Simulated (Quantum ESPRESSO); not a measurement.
# MgTe (P6_3mc): phonons against volume, part 3 of 9

Which modes of MgTe drive its thermal expansion?

Quantum ESPRESSO 7.5; DFT PBE, scalar-relativistic, plane waves, SSSP efficiency pseudopotentials.

So far. Step 2 (A first coarse run): The start is under 2.3 GPa at this level and looks like an insulator or semiconductor on this mesh. Step 3 (Finding the static equilibrium): After the last step pw.x solved the final cell once more on a basis chosen for it, which moves the energy without moving the atoms.

### Step 4. Ground state at this cell

A tight ground state at this cell gives the energy of this member; its pressure is the stress at this cutoff, which can carry an offset from the finite basis.

The input, scf.in:

```
&CONTROL
  calculation = 'scf'
  prefix      = 'x'
  outdir      = './tmp'
  pseudo_dir  = './pseudo'
  tprnfor     = .true.
  tstress     = .true.
/
&SYSTEM
  ibrav       = 0
  nat         = 4
  ntyp        = 2
  ecutwfc     = 60.0
  ecutrho     = 480.0
  occupations = 'fixed'
  nbnd        = 10
/
&ELECTRONS
  conv_thr         = 1.0d-12
  mixing_beta      = 0.7
  electron_maxstep = 100
/
ATOMIC_SPECIES
 Mg     24.3050  Mg.upf
 Te    127.6000  Te.upf
CELL_PARAMETERS angstrom
     4.605450170    0.000000000    0.000000000
    -2.302725085    3.988436843    0.000000000
     0.000000000    0.000000000    7.494441828
ATOMIC_POSITIONS crystal
 Mg     0.333333333   0.666666667   0.004281338
 Mg     0.666666667   0.333333333   0.504281338
 Te     0.333333333   0.666666667   0.380718662
 Te     0.666666667   0.333333333   0.880718662
K_POINTS automatic
 6 6 4 0 0 0
```

Started as:

```bash
OMP_NUM_THREADS=1 mpirun -n 8 pw.x -nk 8 -in scf.in > scf.out
```

The program printed:

```text
[banner, memory and clock lines left out]
Program PWSCF v.7.5

     file Mg.upf: wavefunction(s)  3S renormalized
     Message from routine setup:
     using ibrav=0 with symmetry is DISCOURAGED, use correct ibrav instead

     G-vector sticks info

     bravais-lattice index     =            0
     lattice parameter (alat)  =       8.7030  a.u.
     unit-cell volume          =     928.9893 (a.u.)^3
     number of atoms/cell      =            4
     number of atomic types    =            2
     number of electrons       =        16.00
     number of Kohn-Sham states=           10
     kinetic-energy cutoff     =      60.0000  Ry
     charge density cutoff     =     480.0000  Ry
     scf convergence threshold =      1.0E-12
     mixing beta               =       0.7000
     number of iterations used =            8  plain     mixing
     Exchange-correlation= SLA  PW   PBE  PBE
                           (   1   4   3   4   0   0   0)

     celldm(1)=   8.703040  celldm(2)=   0.000000  celldm(3)=   0.000000
     celldm(4)=   0.000000  celldm(5)=   0.000000  celldm(6)=   0.000000

     crystal axes: (cart. coord. in units of alat)
               a(1) = (   1.000000   0.000000   0.000000 )
               a(2) = (  -0.500000   0.866025   0.000000 )
               a(3) = (   0.000000   0.000000   1.627298 )

     reciprocal axes: (cart. coord. in units 2 pi/alat)
               b(1) = (  1.000000  0.577350 -0.000000 )
               b(2) = (  0.000000  1.154701  0.000000 )
               b(3) = (  0.000000 -0.000000  0.614515 )

     PseudoPot. # 1 for Mg read from file:
     ./pseudo/Mg.upf
     Pseudo is Projector augmented-wave + core cor, Zval =  2.0
     Shape of augmentation charge: PSQ
     Using radial grid of 1129 points,  4 beta functions with:
                l(1) =   0
                l(2) =   0
                l(3) =   1
                l(4) =   1
     Q(r) pseudized with 0 coefficients

     PseudoPot. # 2 for Te read from file:
     ./pseudo/Te.upf
     Pseudo is Ultrasoft + core correction, Zval =  6.0
     Using radial grid of  891 points,  5 beta functions with:
                l(1) =   0
                l(2) =   0
                l(3) =   1
                l(4) =   1
                l(5) =   2
     Q(r) pseudized with  6 coefficients,  rinner =    1.800   1.800   1.800
                                                       1.800   1.800

     atomic species   valence    mass     pseudopotential
     Mg                2.00    24.30500     Mg( 1.00)
     Te                6.00   127.60000     Te( 1.00)

     12 Sym. Ops. (no inversion) found ( 6 have fractional translation)

   Cartesian axes

     site n.     atom                  positions (alat units)
         1        Mg     tau(   1) = (  -0.0000000   0.5773503   0.0069670  )
         2        Mg     tau(   2) = (   0.5000000   0.2886751   0.8206162  )
         3        Te     tau(   3) = (  -0.0000000   0.5773503   0.6195429  )
         4        Te     tau(   4) = (   0.5000000   0.2886751   1.4331921  )

     number of k points=    21
                       cart. coord. in units 2pi/alat
        k(    1) = (   0.0000000   0.0000000   0.0000000), wk =   0.0138889
        k(    2) = (   0.0000000   0.0000000   0.1536289), wk =   0.0277778
        k(    3) = (   0.0000000   0.0000000  -0.3072577), wk =   0.0138889
        k(    4) = (   0.0000000   0.1924501   0.0000000), wk =   0.0833333
        k(    5) = (   0.0000000   0.1924501   0.1536289), wk =   0.1666667
        k(    6) = (   0.0000000   0.1924501  -0.3072577), wk =   0.0833333
        k(    7) = (   0.0000000   0.3849002   0.0000000), wk =   0.0833333
        k(    8) = (   0.0000000   0.3849002   0.1536289), wk =   0.1666667
        k(    9) = (   0.0000000   0.3849002  -0.3072577), wk =   0.0833333
        k(   10) = (   0.0000000  -0.5773503   0.0000000), wk =   0.0416667
        k(   11) = (   0.0000000  -0.5773503   0.1536289), wk =   0.0833333
        k(   12) = (   0.0000000  -0.5773503  -0.3072577), wk =   0.0416667
        k(   13) = (   0.1666667   0.2886751   0.0000000), wk =   0.0833333
        k(   14) = (   0.1666667   0.2886751   0.1536289), wk =   0.1666667
        k(   15) = (   0.1666667   0.2886751  -0.3072577), wk =   0.0833333
        k(   16) = (   0.1666667   0.4811252   0.0000000), wk =   0.1666667
        k(   17) = (   0.1666667   0.4811252   0.1536289), wk =   0.3333333
        k(   18) = (   0.1666667   0.4811252  -0.3072577), wk =   0.1666667
        k(   19) = (   0.3333333   0.5773503   0.0000000), wk =   0.0277778
        k(   20) = (   0.3333333   0.5773503   0.1536289), wk =   0.0555556
        k(   21) = (   0.3333333   0.5773503  -0.3072577), wk =   0.0277778

     Dense  grid:   164973 G-vectors     FFT dimensions: (  64,  64, 100)

     Smooth grid:    58233 G-vectors     FFT dimensions: (  45,  45,  72)

     Initial potential from superposition of free atoms

     starting charge      15.9977, renormalised to      16.0000
     Starting wfcs are   16 randomized atomic wfcs
     Checking if some PAW data can be deallocated...

     per-process dynamical memory:    96.2 Mb

     Self-consistent Calculation

     iteration #  1     ecut=    60.00 Ry     beta= 0.70
     Davidson diagonalization with overlap
     ethr =  1.00E-02,  avg # of iterations =  2.4

     Threshold (ethr) on eigenvalues was too large:
     Diagonalizing with lowered threshold

     Davidson diagonalization with overlap
     ethr =  7.51E-04,  avg # of iterations =  1.5

     total energy              =    -120.46160484 Ry
     estimated scf accuracy    <       0.11363385 Ry

     iteration #  2     ecut=    60.00 Ry     beta= 0.70
     Davidson diagonalization with overlap
     ethr =  7.10E-04,  avg # of iterations =  2.0

     total energy              =    -120.48976026 Ry
     estimated scf accuracy    <       0.01280089 Ry

     iteration #  3     ecut=    60.00 Ry     beta= 0.70
     Davidson diagonalization with overlap
     ethr =  8.00E-05,  avg # of iterations =  4.3

     total energy              =    -120.49152963 Ry
     estimated scf accuracy    <       0.00073031 Ry

     iteration #  4     ecut=    60.00 Ry     beta= 0.70
     Davidson diagonalization with overlap
     ethr =  4.56E-06,  avg # of iterations =  6.2

     total energy              =    -120.49184465 Ry
     estimated scf accuracy    <       0.00024327 Ry

     iteration #  5     ecut=    60.00 Ry     beta= 0.70
     Davidson diagonalization with overlap
     ethr =  1.52E-06,  avg # of iterations =  5.1

     total energy              =    -120.49193831 Ry
     estimated scf accuracy    <       0.00000696 Ry

     iteration #  6     ecut=    60.00 Ry     beta= 0.70
     Davidson diagonalization with overlap
     ethr =  4.35E-08,  avg # of iterations =  6.6

     total energy              =    -120.49196536 Ry
     estimated scf accuracy    <       0.00000185 Ry

     iteration #  7     ecut=    60.00 Ry     beta= 0.70
     Davidson diagonalization with overlap
     ethr =  1.15E-08,  avg # of iterations =  3.4

     total energy              =    -120.49196615 Ry
     estimated scf accuracy    <       0.00000103 Ry

     iteration #  8     ecut=    60.00 Ry     beta= 0.70
     Davidson diagonalization with overlap
     ethr =  6.46E-09,  avg # of iterations =  1.4

     total energy              =    -120.49196613 Ry
     estimated scf accuracy    <       0.00000017 Ry

     iteration #  9     ecut=    60.00 Ry     beta= 0.70
     Davidson diagonalization with overlap
     ethr =  1.05E-09,  avg # of iterations =  5.9

     total energy              =    -120.49196627 Ry
     estimated scf accuracy    <          3.2E-09 Ry

     iteration # 10     ecut=    60.00 Ry     beta= 0.70
     Davidson diagonalization with overlap
     ethr =  1.98E-11,  avg # of iterations =  7.3

     total energy              =    -120.49196628 Ry
     estimated scf accuracy    <          7.9E-10 Ry

     iteration # 11     ecut=    60.00 Ry     beta= 0.70
     Davidson diagonalization with overlap
     ethr =  4.94E-12,  avg # of iterations =  2.1

     total energy              =    -120.49196628 Ry
     estimated scf accuracy    <          8.0E-10 Ry

     iteration # 12     ecut=    60.00 Ry     beta= 0.70
     Davidson diagonalization with overlap
     ethr =  4.94E-12,  avg # of iterations =  2.1

     total energy              =    -120.49196628 Ry
     estimated scf accuracy    <          1.2E-11 Ry

     iteration # 13     ecut=    60.00 Ry     beta= 0.70
     Davidson diagonalization with overlap
     ethr =  1.00E-13,  avg # of iterations =  7.2

     total energy              =    -120.49196628 Ry
     estimated scf accuracy    <          2.4E-11 Ry

     iteration # 14     ecut=    60.00 Ry     beta= 0.70
     Davidson diagonalization with overlap
     ethr =  1.00E-13,  avg # of iterations =  1.1

     total energy              =    -120.49196628 Ry
     estimated scf accuracy    <          7.7E-12 Ry

     iteration # 15     ecut=    60.00 Ry     beta= 0.70
     Davidson diagonalization with overlap
     ethr =  1.00E-13,  avg # of iterations =  2.0

     total energy              =    -120.49196628 Ry
     estimated scf accuracy    <          3.2E-12 Ry

     iteration # 16     ecut=    60.00 Ry     beta= 0.70
     Davidson diagonalization with overlap
     ethr =  1.00E-13,  avg # of iterations =  1.0

     End of self-consistent calculation

          k = 0.0000 0.0000 0.0000 (  7367 PWs)   bands (ev):

    -8.0252  -7.4516  -1.0386   1.6462   1.6462   2.1155   2.1155   2.1230
     4.5025   5.0374

          k = 0.0000 0.0000 0.1536 (  7313 PWs)   bands (ev):

    -7.9520  -7.5487  -0.7112   1.3450   1.7088   1.7088   2.0400   2.0400
     5.1879   5.1924

          k = 0.0000 0.0000-0.3073 (  7234 PWs)   bands (ev):

    -7.7620  -7.7620   0.1684   0.1684   1.8681   1.8681   1.8681   1.8681
     5.5036   5.5036

          k = 0.0000 0.1925 0.0000 (  7307 PWs)   bands (ev):

    -7.9143  -7.3920  -0.8754   0.8217   1.1986   1.4243   1.9970   2.0152
     5.4010   5.7615

          k = 0.0000 0.1925 0.1536 (  7291 PWs)   bands (ev):

    -7.8466  -7.4789  -0.6158   0.7774   0.9991   1.4997   1.7953   1.9152
     5.7193   5.9452

          k = 0.0000 0.1925-0.3073 (  7282 PWs)   bands (ev):

    -7.6721  -7.6721   0.0426   0.0426   1.3491   1.3491   1.6953   1.6953
     6.1381   6.1381

          k = 0.0000 0.3849 0.0000 (  7292 PWs)   bands (ev):

    -7.6500  -7.2878  -0.6336  -0.1070   0.1234   1.0806   1.5760   1.7972
     5.4951   5.9870

          k = 0.0000 0.3849 0.1536 (  7290 PWs)   bands (ev):

    -7.6003  -7.3445  -0.7068  -0.2427   0.4358   1.1684   1.6020   1.6703
     5.3895   5.7816

          k = 0.0000 0.3849-0.3073 (  7276 PWs)   bands (ev):

    -7.4759  -7.4759  -0.5852  -0.5852   1.1721   1.1721   1.4004   1.4004
     5.6039   5.6039

          k = 0.0000-0.5774 0.0000 (  7268 PWs)   bands (ev):

    -7.4688  -7.2687  -0.8794  -0.4317   0.2226   0.9373   1.1602   1.6916
     5.2586   5.9424

          k = 0.0000-0.5774 0.1536 (  7302 PWs)   bands (ev):

    -7.4391  -7.2975  -0.9834  -0.6739   0.6174   1.0287   1.3821   1.5563
     5.2344   5.4007

          k = 0.0000-0.5774-0.3073 (  7276 PWs)   bands (ev):

    -7.3678  -7.3678  -0.9596  -0.9596   1.2615   1.2615   1.2715   1.2715
     5.3120   5.3120

          k = 0.1667 0.2887 0.0000 (  7275 PWs)   bands (ev):

    -7.7244  -7.3097  -0.6219   0.2401   0.2417   1.0427   1.6309   1.7297
     6.2661   6.5049

          k = 0.1667 0.2887 0.1536 (  7290 PWs)   bands (ev):

    -7.6687  -7.3760  -0.5781   0.0390   0.5579   1.0272   1.5055   1.7344
     5.9911   6.5153

          k = 0.1667 0.2887-0.3073 (  7296 PWs)   bands (ev):

    -7.5276  -7.5276  -0.3435  -0.3435   1.1146   1.1146   1.3633   1.3633
     6.2540   6.2540

          k = 0.1667 0.4811 0.0000 (  7286 PWs)   bands (ev):

    -7.4759  -7.2636  -0.6626  -0.3232   0.2214   0.5428   1.2213   1.2764
     6.0565   6.3172

          k = 0.1667 0.4811 0.1536 (  7298 PWs)   bands (ev):

    -7.4447  -7.2944  -0.7950  -0.5391   0.4492   0.7966   1.0948   1.4915
     5.7841   6.4183

          k = 0.1667 0.4811-0.3073 (  7296 PWs)   bands (ev):

    -7.3693  -7.3693  -0.7972  -0.7972   0.7369   0.7369   1.4270   1.4270
     5.8123   5.8123

          k = 0.3333 0.5774 0.0000 (  7293 PWs)   bands (ev):

    -7.3187  -7.3187  -0.3903  -0.3903  -0.1462   0.7633   0.7633   0.8065
     5.6685   7.6874

          k = 0.3333 0.5774 0.1536 (  7272 PWs)   bands (ev):

    -7.3166  -7.3166  -0.6092  -0.6092  -0.0375   0.6234   1.1574   1.1574
     6.1336   6.6392

          k = 0.3333 0.5774-0.3073 (  7302 PWs)   bands (ev):

    -7.3144  -7.3144  -0.7634  -0.7634   0.2584   0.2584   1.5187   1.5187
     5.9585   5.9585

     highest occupied, lowest unoccupied level (ev):     2.1230    4.5025

!    total energy              =    -120.49196628 Ry
     estimated scf accuracy    <          5.7E-13 Ry

     The total energy is the sum of the following terms:
     one-electron contribution =       2.54665878 Ry
     hartree contribution      =       4.63866671 Ry
     xc contribution           =     -32.17673665 Ry
     ewald contribution        =     -32.93422676 Ry
     one-center paw contrib.   =     -62.56632838 Ry

     convergence has been achieved in  16 iterations

     Forces acting on atoms (cartesian axes, Ry/au):

     atom    1 type  1   force =     0.00000000   -0.00000000   -0.00000124
     atom    2 type  1   force =     0.00000000    0.00000000   -0.00000124
     atom    3 type  2   force =     0.00000000    0.00000000    0.00000124
     atom    4 type  2   force =    -0.00000000    0.00000000    0.00000124

     Total force =     0.000002     Total SCF correction =     0.000000

     Computing stress (Cartesian axis) and pressure

          total   stress  (Ry/bohr**3)                   (kbar)     P=        0.00
   0.00000002   0.00000000  -0.00000000            0.00        0.00       -0.00
   0.00000000   0.00000002  -0.00000000            0.00        0.00       -0.00
  -0.00000000  -0.00000000   0.00000005           -0.00       -0.00        0.01

     XML data file, charge density, pseudopotentials, collected wavefunctions
```

Elapsed: 12 s, on 8 MPI ranks of Arm Neoverse V2, shared host; 99 s of CPU time.

On a basis chosen for the relaxed cell the pressure is 3.3e-4 GPa, small enough for phonons.

(Part 3 of 9 ends here.)

[Logs are printed without paths, hosts, clocks, repeated set-up lines and the standing remarks that a program may print on its own settings, such as how far it seeks lower states.]

[Hosts, paths, dates, database ids (printed as entryN), source tags and the programs' standing remarks are cut or masked in the printed files.]

[A step with changed settings may run another functional than the one named; its input shows which.]

[Of the runs on displaced cells, only some may be shown.]
